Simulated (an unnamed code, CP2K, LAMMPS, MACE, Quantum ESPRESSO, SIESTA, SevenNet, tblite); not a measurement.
## Li+ PF6- in diethyl carbonate and 1,3-dioxolane at 300 K (100 atoms) in CP2K

Aim: run Li+ PF6- in diethyl carbonate and 1,3-dioxolane at 300 K (100 atoms) in CP2K and see how near its forces come to a plane-wave reference.

Calculated with CP2K 2026.2; the method is named at each step.

## Step 1: Set-up

The cell holds 100 atoms: 21 C, 13 O, 42 H, 3 P, 18 F and 3 Li. Cell: a = 10.579 Å, b = 10.579 Å, c = 10.579 Å, α = 90.0°, β = 90.0°, γ = 90.0°. 3 diethyl carbonate, 2 1,3-dioxolane, 3 Li+, 3 PF6- placed at random, at 1.34 g/cm³; overlaps pushed apart, then 10 ps at 550 K with stiff harmonic cages for PF6 and BF4 with UFF radii; Joung-Cheatham ions (J. Phys. Chem. B 112, 9020 (2008)); MMFF94 bonds, angles, torsions, charges and radii (Halgren, J. Comput. Chem. 17, 490 (1996)) in harmonic and 12-6 forms; charges of ions scaled by 0.8. Snapshot after 30 ps at 300 K and fixed volume.

The yardstick, on the same geometry:

| Quantity | Value |
| --- | --- |
| method | Kohn-Sham DFT, PBE, SSSP efficiency 1.3.0 pseudopotentials, plane waves (Quantum ESPRESSO 7.5); sssp-pbe-1.3.0-efficiency, cutoffs 60/480 Ry, Γ point |
| r.m.s. force component | 0.9783 eV/Å |
| longest force | 3.314 eV/Å |
| pressure | 3.197 GPa |
| gap (highest filled to lowest empty level) | 4.968 eV |
| time | 88 s on 4 MPI ranks of Arm Neoverse V2, shared host |
| CPU time | 5.8 min |

## Step 2: PBE, DZVP-MOLOPT-SR, 800/50 Ry, OT DIIS

Method: Kohn-Sham DFT, PBE, GTH-PBE pseudopotentials, Gaussian and plane waves, DZVP-MOLOPT-SR-GTH, orbital transformation.

File input.inp:

```
&GLOBAL
  PROJECT cell
  RUN_TYPE ENERGY_FORCE
  PRINT_LEVEL LOW
&END GLOBAL
&FORCE_EVAL
  METHOD QS
  STRESS_TENSOR ANALYTICAL
  &DFT
    BASIS_SET_FILE_NAME BASIS_MOLOPT
    POTENTIAL_FILE_NAME GTH_POTENTIALS
    &MGRID
      CUTOFF 800
      REL_CUTOFF 50
      NGRIDS 5
    &END MGRID
    &QS
      EPS_DEFAULT 1.0E-12
    &END QS
    &SCF
      SCF_GUESS ATOMIC
      EPS_SCF 1.0E-06
      MAX_SCF 30
      &OT
        MINIMIZER DIIS
        PRECONDITIONER FULL_ALL
        ENERGY_GAP 0.001
      &END OT
      &OUTER_SCF
        EPS_SCF 1.0E-06
        MAX_SCF 8
      &END OUTER_SCF
      &PRINT
        &RESTART OFF
        &END RESTART
      &END PRINT
    &END SCF
    &XC
      &XC_FUNCTIONAL PBE
      &END XC_FUNCTIONAL
    &END XC
    &PRINT
      &MULLIKEN ON
      &END MULLIKEN
      &HIRSHFELD ON
        SHAPE_FUNCTION DENSITY
      &END HIRSHFELD
      &MO_CUBES
        NHOMO 1
        NLUMO 4
        WRITE_CUBE F
      &END MO_CUBES
    &END PRINT
  &END DFT
  &SUBSYS
    &CELL
      A 10.57902 0.00000 0.00000
      B 0.00000 10.57902 0.00000
      C 0.00000 0.00000 10.57902
    &END CELL
    &COORD
      SCALED
      C 0.10581 0.93968 0.11612
      C 0.11143 0.03579 0.01272
      O 0.19625 0.98735 0.91960
      C 0.21722 0.07381 0.83156
      O 0.16877 0.17966 0.82341
      O 0.30568 0.03671 0.74298
      C 0.31861 0.12813 0.64027
      C 0.38990 0.24514 0.68470
      H 0.04139 0.97140 0.19182
      H 0.07044 0.85582 0.07456
      H 0.20043 0.91166 0.14546
      H 0.15320 0.12748 0.04356
      H 0.01791 0.04536 0.96210
      H 0.37334 0.08353 0.56586
      H 0.22578 0.14684 0.59694
      H 0.45422 0.22833 0.76033
      H 0.31460 0.31356 0.70877
      H 0.43660 0.28632 0.60650
      C 0.70849 0.56713 0.86243
      C 0.83304 0.62535 0.82822
      O 0.84975 0.58342 0.70299
      C 0.92136 0.48085 0.68041
      O 0.96066 0.40968 0.76513
      O 0.93286 0.45311 0.55714
      C 0.02456 0.36206 0.52646
      C 0.12682 0.41978 0.44387
      H 0.62787 0.60633 0.81064
      H 0.69839 0.46082 0.84464
      H 0.67484 0.57599 0.96257
      H 0.90243 0.59058 0.89211
      H 0.82824 0.72380 0.83292
      H 0.07011 0.32186 0.60992
      H 0.96224 0.29614 0.46955
      H 0.18682 0.48567 0.49434
      H 0.08275 0.47425 0.36455
      H 0.18633 0.35013 0.41012
      C 0.58589 0.51947 0.43529
      C 0.58179 0.65684 0.47093
      O 0.49489 0.71760 0.38253
      C 0.41848 0.80163 0.44553
      O 0.41895 0.82662 0.55506
      O 0.32604 0.83398 0.36357
      C 0.21755 0.89514 0.40603
      C 0.10585 0.80473 0.40684
      H 0.50434 0.46699 0.45231
      H 0.60528 0.50936 0.33103
      H 0.66664 0.47153 0.49025
      H 0.67938 0.69391 0.45735
      H 0.55579 0.66103 0.57541
      H 0.23541 0.92804 0.50379
      H 0.20608 0.97930 0.34639
      H 0.12364 0.74903 0.32562
      H 0.02238 0.86626 0.38624
      H 0.09204 0.74914 0.49124
      C 0.58920 0.86844 0.13258
      C 0.48687 0.84070 0.03988
[... 40 atom lines left out ...]
      F 0.00023 0.22576 0.23507
      Li 0.45762 0.87041 0.74658
      Li 0.67424 0.13430 0.24939
      Li 0.07172 0.32263 0.86448
    &END COORD
    &KIND C
      BASIS_SET DZVP-MOLOPT-SR-GTH-q4
      POTENTIAL GTH-PBE-q4
    &END KIND
    &KIND O
      BASIS_SET DZVP-MOLOPT-SR-GTH-q6
      POTENTIAL GTH-PBE-q6
    &END KIND
    &KIND H
      BASIS_SET DZVP-MOLOPT-SR-GTH-q1
      POTENTIAL GTH-PBE-q1
    &END KIND
    &KIND P
      BASIS_SET DZVP-MOLOPT-SR-GTH-q5
      POTENTIAL GTH-PBE-q5
    &END KIND
    &KIND F
      BASIS_SET DZVP-MOLOPT-SR-GTH-q7
      POTENTIAL GTH-PBE-q7
    &END KIND
    &KIND Li
      BASIS_SET DZVP-MOLOPT-SR-GTH-q3
      POTENTIAL GTH-PBE-q3
    &END KIND
  &END SUBSYS
  &PRINT
    &FORCES ON
    &END FORCES
    &STRESS_TENSOR ON
    &END STRESS_TENSOR
  &END PRINT
&END FORCE_EVAL
```

Started as:

```bash
OMP_NUM_THREADS=2 cp2k.psmp -i input.inp > output.txt
```

Numbers of over 12 decimals in the logs are rounded to 6 here.

Output:

```text
CP2K| version string:                                       CP2K version 2026.2
 CP2K| Input file name                                                 input.inp
 GLOBAL| Basis set file name                                        BASIS_MOLOPT
 GLOBAL| Potential file name                                      GTH_POTENTIALS
 GLOBAL| Run type                                                   ENERGY_FORCE
 GLOBAL| Total number of message passing processes                             1
 GLOBAL| Number of threads for this process                                    2
 TOTAL NUMBERS AND MAXIMUM NUMBERS
  Total number of            - Atomic kinds:                                   6
                             - Atoms:                                        100
                             - Shell sets:                                   100
                             - Shells:                                       413
                             - Primitive Cartesian functions:                497
                             - Cartesian basis functions:                    998
                             - Spherical basis functions:                    943
  Maximum angular momentum of- Orbital basis functions:                        2
                             - Local part of the GTH pseudopotential:          6
                             - Non-local part of the GTH pseudopotential:      2
 SCF PARAMETERS         Density guess:                                    ATOMIC
                        max_scf:                                              30
                        eps_scf:                                        1.00E-06
                        Outer loop SCF in use
                        eps_scf                                         1.00E-06
                        max_scf                                                8
 Extrapolation method: initial_guess
 Number of electrons:                                                        354
[... lines left out ...]
  Step     Update method    Convergence         Total energy    Change
[... lines left out ...]
  Total energy:                                              -832.037825
[... lines left out ...]
                                         using   7 DIIS vectors
                                         safer DIIS on
  Preconditioner : FULL_ALL            : diagonalization, state selective
  Precond_solver : DEFAULT
  stepsize       :    0.15000000                  energy_gap     :    0.00100000
  eps_taylor     :   0.10000E-15                  max_taylor     :             4
  ----------------------------------- OT ---------------------------------------
  Step     Update method    Convergence         Total energy    Change
[...]
4 OT DIIS     0.15E+00      -     0.00000153      -832.0379041620 -2.37E-06
     5 OT DIIS     0.15E+00      -     0.00000038      -832.0379041761 -1.41E-08
  *** SCF run converged in     5 steps ***
  Electronic density on regular grids:       -354.0000000000        0.0000000000
  Core density on regular grids:              353.9999999998       -0.0000000002
  Total charge density on r-space grids:       -0.0000000002
  Total charge density g-space grids:          -0.0000000002
  Overlap energy of the core charge distribution:               1.69733e-05
  Self energy of the core charge distribution:              -2104.983532
  Core Hamiltonian energy:                                    606.288477
  Hartree energy:                                             860.245773
  Exchange-correlation energy:                               -193.588639
  Total energy:                                              -832.037904
  outer SCF iter =    2 RMS gradient =   0.38E-06 energy =       -832.0379041761
  outer SCF loop converged in   2 iterations or   35 steps
 !-----------------------------------------------------------------------------!
                     Mulliken Population Analysis
 #  Atom  Element  Kind  Atomic population                           Net charge
       1     C        1          4.229427                             -0.229427
       2     C        1          4.033288                             -0.033288
       3     O        2          6.064848                             -0.064848
[...]
99     Li       6          2.285937                              0.714063
     100     Li       6          2.350074                              0.649926
 # Total charge                            354.000000                 -0.000000
 !-----------------------------------------------------------------------------!
 !-----------------------------------------------------------------------------!
                           Hirshfeld Charges
  #Atom  Element  Kind  Ref Charge     Population                    Net charge
      1       C      1       4.000          4.131                        -0.131
      2       C      1       4.000          4.004                        -0.004
      3       O      2       6.000          6.050                        -0.050
[...]
99       Li     6       3.000          2.770                         0.230
    100       Li     6       3.000          2.757                         0.243
  Total Charge                                                           -0.000
 !-----------------------------------------------------------------------------!
  Eigenvalues of the occupied subspace spin            1
      -1.70178176     -1.68773504     -1.66343652     -1.00715181
      -1.00228605     -0.99640825     -0.93875974     -0.93863164
      -0.93620102     -0.92055325     -0.91877147     -0.91832000
[...]
-0.09226180     -0.08672071     -0.08375543     -0.07867225
      -0.05868713
 Fermi Energy [eV] :   -1.596958
  Using OT eigensolver for additional unoccupied orbitals spin            1
  Lowest Eigenvalues of the unoccupied subspace spin            1
 OT| Eigensolver reached convergence in 213 iterations
       0.12329017      0.13644843      0.14075982      0.14914804
 HOMO - LUMO gap [eV] :    4.951854
 ENERGY| Total FORCE_EVAL ( QS ) energy [hartree]           -832.037904
 FORCES| Atomic forces [hartree/bohr]
 FORCES|   Atom     x               y               z               |f|
 FORCES|      1 -1.65464583E-03  8.01153001E-03  1.01979165E-03   8.24393359E-03
 FORCES|      2 -2.09536518E-02  1.73780965E-02  9.89770251E-03   2.89658122E-02
 FORCES|      3  2.62725821E-02 -3.34880210E-03 -3.13733122E-02   4.10578587E-02
[...]
FORCES|     99  1.14098224E-02 -3.74494913E-03  1.82796757E-03   1.21470225E-02
 FORCES|    100 -1.38861497E-03  1.68070832E-03  5.64692639E-03   6.05316526E-03
 FORCES| Sum     1.21107751E-03  3.05380306E-03 -1.92985323E-03
 FORCES| Total atomic force                                       3.81008601E-03
 STRESS| Analytical stress tensor [bar]
 STRESS|                        x                   y                   z
 STRESS|      x        3.04013262126E+04   8.01380277217E+03  -9.59974043885E+03
 STRESS|      y        8.01380277217E+03   5.71139927097E+04   1.64648897592E+03
 STRESS|      z       -9.59974043885E+03   1.64648897592E+03   2.12281846577E+04
 STRESS| 1/3 Trace                                             3.62478345267E+04
```

Banners, paths, timers and routine set-up lines are dropped from the logs unmarked, and long logs keep their key lines alone; longer cuts are marked.

Against the reference:

| Quantity | Value |
| --- | --- |
| r.m.s. force component | 1.017 eV/Å |
| r.m.s. difference of force components | 97.87 meV/Å |
| longest difference of force vectors | 425.1 meV/Å |
| force difference over r.m.s. force | 10 % |
| slope of forces against the reference's | 1.035 |
| correlation of force components | 0.9959 |
| gap (highest filled to lowest empty level) | 4.952 eV |
| gap difference | -0.0162 eV |
| pressure | 3.625 GPa |
| pressure difference | 0.4275 GPa |

Length of the force difference by element (eV/Å):

```
element  atoms   mean   most
      C     21   0.23   0.41
      F     18   0.15   0.21
      H     42  0.049   0.13
     Li      3  0.057  0.073
      O     13   0.26   0.43
      P      3   0.11   0.15
```

The surroundings of H63, picked at random, nearest first, numbered as they follow in the input and with coordinates relative to it.

```
atom      x      y      z  distance (Å)  Hirshfeld charge (e)     Fx     Fy  Fz (eV/Å)
 H63   0.00   0.00   0.00          0.00                  0.04  -1.11   0.04       0.02
 C56   0.90  -0.42  -0.39          1.07                 -0.01  -0.76  -2.37       0.40
 H62   0.84  -1.50  -0.56          1.81                  0.05  -0.44   0.22      -0.13
 O57   1.23   0.27  -1.62          2.05                 -0.11  -1.25  -1.39       0.45
 C55   1.99  -0.12   0.59          2.08                  0.00   2.23  -0.78      -0.35
 H75  -0.06   2.00   0.95          2.21                  0.04  -0.48  -1.53      -0.76
 H11  -2.13   0.34   0.73          2.27                  0.04   0.16   0.32       0.55
 H60   1.72  -0.16   1.65          2.39                  0.05  -0.22   0.17      -0.03
 O59   2.36   1.19   0.15          2.65                 -0.10  -0.07   0.65      -0.49
```

Forces lie 10 % from the reference's.

## Step 3: PBE, DZVP-MOLOPT-SR, 560/50 Ry, OT DIIS

Method: Kohn-Sham DFT, PBE, GTH-PBE pseudopotentials, Gaussian and plane waves, DZVP-MOLOPT-SR-GTH, orbital transformation.

input.inp, as its differences from that of step 2:

```diff
@@ -12,5 +12,4 @@
     &MGRID
-      CUTOFF 800
+      CUTOFF 560
       REL_CUTOFF 50
-      NGRIDS 5
     &END MGRID
```

Started as:

```bash
OMP_NUM_THREADS=1 mpirun -np 4 cp2k.psmp -i input.inp > output.txt
```

Output:

```text
CP2K| version string:                                       CP2K version 2026.2
 CP2K| Input file name                                                 input.inp
 GLOBAL| Basis set file name                                        BASIS_MOLOPT
 GLOBAL| Potential file name                                      GTH_POTENTIALS
 GLOBAL| Run type                                                   ENERGY_FORCE
 GLOBAL| Total number of message passing processes                             4
 GLOBAL| Number of threads for this process                                    1
 TOTAL NUMBERS AND MAXIMUM NUMBERS
  Total number of            - Atomic kinds:                                   6
                             - Atoms:                                        100
[... lines left out ...]
 Number of electrons:                                                        354
[... lines left out ...]
  Step     Update method    Convergence         Total energy    Change
[... lines left out ...]
  Total energy:                                              -832.038547
[... lines left out ...]
  Step     Update method    Convergence         Total energy    Change
[... lines left out ...]
  *** SCF run converged in     5 steps ***
[... lines left out ...]
  Total energy:                                              -832.038626
[... lines left out ...]
  outer SCF loop converged in   2 iterations or   35 steps
[... lines left out ...]
  Total Charge                                                           -0.000
 !-----------------------------------------------------------------------------!
  Eigenvalues of the occupied subspace spin            1
      -1.70176828     -1.68773165     -1.66343273     -1.00714432
      -1.00227930     -0.99640952     -0.93875609     -0.93862085
      -0.93619922     -0.92054954     -0.91875675     -0.91833796
[...]
-0.09225550     -0.08672211     -0.08375735     -0.07867820
      -0.05866526
 Fermi Energy [eV] :   -1.596363
  Using OT eigensolver for additional unoccupied orbitals spin            1
  Lowest Eigenvalues of the unoccupied subspace spin            1
 OT| Eigensolver reached convergence in 213 iterations
       0.12328624      0.13642699      0.14075391      0.14910861
 HOMO - LUMO gap [eV] :    4.951152
 ENERGY| Total FORCE_EVAL ( QS ) energy [hartree]           -832.038626
 FORCES| Atomic forces [hartree/bohr]
 FORCES|   Atom     x               y               z               |f|
 FORCES|      1 -1.64735240E-03  8.02665498E-03  1.00878637E-03   8.25582279E-03
 FORCES|      2 -2.09409478E-02  1.73942037E-02  9.89282336E-03   2.89646262E-02
 FORCES|      3  2.58427041E-02 -3.59888807E-03 -3.21131771E-02   4.13769682E-02
[...]
FORCES|     99  1.14143179E-02 -3.75371023E-03  1.82904251E-03   1.21541100E-02
 FORCES|    100 -1.38932626E-03  1.68274615E-03  5.64190949E-03   6.04921521E-03
 FORCES| Sum     1.49925481E-02  1.08015864E-03  8.41051773E-03
 FORCES| Total atomic force                                       1.72244028E-02
 STRESS| Analytical stress tensor [bar]
 STRESS|                        x                   y                   z
 STRESS|      x        3.05355827872E+04   8.01028189262E+03  -9.60176148812E+03
 STRESS|      y        8.01028189262E+03   5.72271704935E+04   1.65803115467E+03
 STRESS|      z       -9.60176148812E+03   1.65803115467E+03   2.12443531889E+04
 STRESS| 1/3 Trace                                             3.63357021565E+04
```

Against the reference:

* r.m.s. force component: 1.019 eV/Å
* r.m.s. difference of force components: 112.3 meV/Å
* longest difference of force vectors: 445.1 meV/Å
* force difference over r.m.s. force: 11.48 %
* slope of forces against the reference's: 1.036
* correlation of force components: 0.9945
* gap (highest filled to lowest empty level): 4.951 eV
* gap difference: -0.0169 eV
* pressure: 3.634 GPa
* pressure difference: 0.4363 GPa
* energy less the same-level run's: -0.1963 meV/atom
* r.m.s. force difference from the same-level run: 70.13 meV/Å

Against the first run (10 %), the force difference from the reference is 11 %: the grid matters here.

The forces add up to 0.89 eV/Å instead of zero, usually a sign of too coarse a grid.

(Continued in part 2 of 3.)

[Also dropped from logs without a mark: logging warnings of Python, and SIESTA's first energy breakdown and zero terms.]

[Logs are printed without paths, hosts, clocks, repeated set-up lines and the standing remarks that a program may print on its own settings, such as how far it seeks lower states.]

[Hosts, paths, dates, database ids (printed as entryN), source tags and the programs' standing remarks are cut or masked in the printed files.]

[The MMFF94 radii named for the starting cell were scaled by 0.96; in molecules described by MMFF94, hydrogen bound to N, O or S took a small fixed 12-6 site in their place.]
